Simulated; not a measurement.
# Which way do the moments of GdCo5 point?

Spin–orbit coupling ties the moments of GdCo5 to the lattice. Along which direction, and how strongly?

Main program and level: unnamed code; PBEsol with U = 6 eV on Gd f; plane-wave spin-polarised DFT, collinear, default PAW files, self-consistent single point.

Report form: the programs' logs are mostly left out.

In doubt: warnings of the run leave room for a lower electronic state (in some of the runs), so energies may not be the lowest and differences between runs may mislead.

**1. The structure**

It takes space group P6/mmm (No. 191, hexagonal). The conventional cell has a = 4.960 Å, b = 4.960 Å, c = 3.989 Å, α = 90.00°, β = 90.00°, γ = 120.00°. Gd has 18 Co at 2.86 to 3.18 Å nearest. Nearest to Co lie 8 Co at 2.46 to 2.48 Å and 4 Gd at 3.18 Å. Nearest to Co lie 9 Co at 2.46 to 2.86 Å and 3 Gd at 2.86 Å. Farther neighbours are not listed.

**2. The magnetic state**

The anisotropy is taken about the ferrimagnetic state from the start «ferro ++++++», the lowest with moments of 2 typed orders that finished (3 did not); other orders were not tried. Wavevectors q are in fractions of the reciprocal vectors of the smallest cell of the crystal, not of the conventional one.

Contents of input.yaml:

```yaml
crystal:
  lattice:
    - [4.96, 0.0, 0.0]
    - [-2.48, 4.2954860028, 0.0]
    - [0.0, 0.0, 3.989]
  atoms:
    - { symbol: Gd, position: [0.0, 0.0, 0.0], spin: 7.0 }
    - { symbol: Co, position: [0.5, 0.0, 0.5], spin: 2.0 }
    - { symbol: Co, position: [0.5, 0.5, 0.5], spin: 2.0 }
    - { symbol: Co, position: [0.0, 0.5, 0.5], spin: 2.0 }
    - { symbol: Co, position: [0.3333333333, 0.6666666667, 0.0], spin: 2.0 }
    - { symbol: Co, position: [0.6666666667, 0.3333333333, 0.0], spin: 2.0 }
magnetization:
  spin_polarized: true
kpoints:
  mp_grid: { grid: [8, 8, 8] }
hamiltonian:
  xc: pbesol
  hubbard: { sites: [{ species: Gd, l: f, u_eff: 6.0 }] }
scf:
  occupations: { method: fermi_dirac, width: 0.15 }
checkpoint:
  write: ground.run
  compress: false
  write_wavefunctions: false
  write_every: 100000
```

Command:

```
dft run input.yaml --threads 4 --pin off --max-ram 8192MiB --backend cpu --events-out ev --progress --plain --runs-dir out
```

Run time: 37 s. Hardware: 4 threads of Arm Neoverse V2, shared host; peak memory 1 GiB; 2.4 min of CPU time.

Site moment by atom:

| atom | site moment (μB) |
| --- | --- |
| Gd1 | 7.19 |
| Co2 | -1.58 |
| Co3 | -1.58 |
| Co4 | -1.58 |
| Co5 | -1.56 |
| Co6 | -1.56 |

**3. Anisotropy on a 6×6×6 mesh**

Without spin–orbit coupling the computed energy does not depend on the moments' direction. This run adds it in second variation and turns the moments along several directions.

Contents of input.yaml:

```yaml
crystal:
  lattice:
    - [4.96, 0.0, 0.0]
    - [-2.48, 4.2954860028, 0.0]
    - [0.0, 0.0, 3.989]
  atoms:
    - { symbol: Gd, position: [0.0, 0.0, 0.0], spin: 7.2 }
    - { symbol: Co, position: [0.5, 0.0, 0.5], spin: -1.6 }
    - { symbol: Co, position: [0.5, 0.5, 0.5], spin: -1.6 }
    - { symbol: Co, position: [0.0, 0.5, 0.5], spin: -1.6 }
    - { symbol: Co, position: [0.3333333333, 0.6666666667, 0.0], spin: -1.6 }
    - { symbol: Co, position: [0.6666666667, 0.3333333333, 0.0], spin: -1.6 }
magnetization:
  spin_polarized: true
kpoints:
  mp_grid: { grid: [8, 8, 8] }
hamiltonian:
  xc: pbesol
  hubbard: { sites: [{ species: Gd, l: f, u_eff: 6.0 }] }
scf:
  occupations: { method: fermi_dirac, width: 0.15 }
  lower_state_search: "off"
output:
  eigenstates:
    nscf_kmesh: { grid: [6, 6, 6] }
    top_band: c156
    magnetocrystalline_anisotropy: {}
checkpoint:
  read: ground.run
```

It took 78 s on 4 threads; peak memory 1.2 GiB; 5.1 min of CPU time.

Read from the output:

| Item | Value |
| --- | --- |
| free energy | -34693.4400 eV |
| magnetization | 0.0184 μB |
| symmetry operations | 24 |
| final state | ferrimagnetic |
| electrons in the Hubbard shells | 7.021 electrons |
| kernel scale | 1.010 |
| Goldstone residual | 0.006031 |
| uniaxial constants K1, K2 | 0.9647, -0.002256 meV |
| K1, K2 by tetrahedra | 1.243, -0.2567 meV |

Force theorem, second variation; meV a cell from the first direction. Anisotropy, by row:

```
     x    y       z  energy (meV)  energy tetrahedra (meV)  beyond first order (meV)  spread (meV)  spread tetrahedra (meV)  on atom Gd1 (meV)  on atom Co2 (meV)  on atom Co3 (meV)  on atom Co4 (meV)  on atom Co5 (meV)
     0    0       1             0                        0                    0.1757             0                        0                  0                  0                  0                  0                  0
     1    0       0        0.9625                   0.9877                    0.1708        0.1835                    1.618             0.2072            0.08241            0.07657            0.07657             0.2538
 0.866  0.5       0        0.9625                   0.9848                    0.1708        0.1835                    1.617             0.2073            0.08049            0.08049            0.07456             0.2538
0.7071    0  0.7071        0.4818                   0.5575                    0.1693       0.09155                   0.8457             0.1038            0.04121            0.03821            0.03821             0.1275
```

Energies count from the first direction. The columns «spread» are the scatter between sub-meshes. A cell here is the cell of the run, with 6 atoms. «Beyond first order» is the run's estimate of what its approximation leaves out. The last columns give the parts found on single atoms (the first five of 6), which need not add up to the whole.

The directions spread over 0.962 meV a cell, the easiest of those tried, (0.00, 0.00, 1.00), lying 0° from the conventional c axis. The largest of the run's measures of uncertainty (scatter between sub-meshes where computed, gap between the sums, terms beyond first order) is 1.62 meV.

**4. Anisotropy on a 12×12×12 mesh**

Differences of this size are sensitive to the sampling, so the pass is repeated on another mesh.

input.yaml: that of step 3 with these lines changed.

```diff
@@ -24,3 +24,3 @@
   eigenstates:
-    nscf_kmesh: { grid: [6, 6, 6] }
+    nscf_kmesh: { grid: [12, 12, 12] }
     top_band: c156
```

The job ended after 3.3 min (4 threads; peak memory 2.6 GiB).

Numbers from this step:

| Property | Result |
| --- | --- |
| free energy | -34693.4400 eV |
| magnetization | 0.0184 μB |
| symmetry operations | 24 |
| final state | ferrimagnetic |
| electrons in the Hubbard shells | 7.021 electrons |
| kernel scale | 1.011 |
| Goldstone residual | 0.006083 |
| uniaxial constants K1, K2 | 0.9367, -0.002166 meV |
| K1, K2 by tetrahedra | 0.9530, 0.008436 meV |

Force theorem, second variation; meV a cell from the first direction. Anisotropy, by row:

| x | y | z | energy (meV) | energy tetrahedra (meV) | beyond first order (meV) | spread (meV) | spread tetrahedra (meV) | on atom Gd1 (meV) | on atom Co2 (meV) | on atom Co3 (meV) | on atom Co4 (meV) | on atom Co5 (meV) |
| --- | --- | --- | --- | --- | --- | --- | --- | --- | --- | --- | --- | --- |
| 0 | 0 | 1 | 0 | 0 | 0.1748 | 0 | 0 | 0 | 0 | 0 | 0 | 0 |
| 1 | 0 | 0 | 0.9346 | 0.9632 | 0.1704 | 0.07374 | 0.514 | 0.2159 | 0.07638 | 0.07178 | 0.07178 | 0.2444 |
| 0.866 | 0.5 | 0 | 0.9346 | 0.9596 | 0.1704 | 0.07374 | 0.5131 | 0.216 | 0.07488 | 0.07488 | 0.07017 | 0.2444 |
| 0.7071 | 0 | 0.7071 | 0.4678 | 0.4788 | 0.1691 | 0.03713 | 0.2921 | 0.1081 | 0.03822 | 0.03579 | 0.03579 | 0.1227 |

The directions spread over 0.935 meV a cell, the easiest of those tried, (0.00, 0.00, 1.00), lying 0° from the conventional c axis. The largest of the run's measures of uncertainty (scatter between sub-meshes where computed, gap between the sums, terms beyond first order) is 0.514 meV.

**5. The meshes together**

```
    mesh  range of energies (meV a cell)  easiest, from c (°)     time
   6×6×6                           0.962                    0     78 s
12×12×12                           0.935                    0  3.3 min
```

**6. Results**

```
easiest direction tried            : (0.00, 0.00, 1.00)
angle of the lowest from c         : 0°
spread of the directions' energies : 0.935 meV a cell
```

**Reading.** On the finest mesh the easiest of the directions tried lies 0° from the c axis, and turning to the hardest one tried costs 0.935 meV a cell of 6 atoms; the run's largest measure of uncertainty is 0.514 meV. Between the last two meshes the direction of the smeared sum stays and the size goes from 0.962 to 0.935 meV.

What this leaves open: The anisotropy of a 4f magnet from one run is uncertain in size and perhaps in sign, even with a half-filled shell. The anisotropy from dipole–dipole forces, which matters for large moments, is not included. The cell is a database entry; whether it is the phase that this substance takes at low temperature was not checked, so the results belong to this structure alone. The 4f shell is half filled, so it carries no orbital moment to first order.

[Logs and program files are shortened in this print: banners, set-up blocks, solver, clock and traceback lines can be left out without a mark of their own.]

[Logs are printed without paths, hosts, clocks, repeated set-up lines and the standing remarks that a program may print on its own settings, such as how far it seeks lower states.]

[Hosts, paths, dates, database ids (printed as entryN), source tags and the programs' standing remarks are cut or masked in the printed files.]

[Where a cell is said to come from a database of computed structures, the database is the Materials Project.]
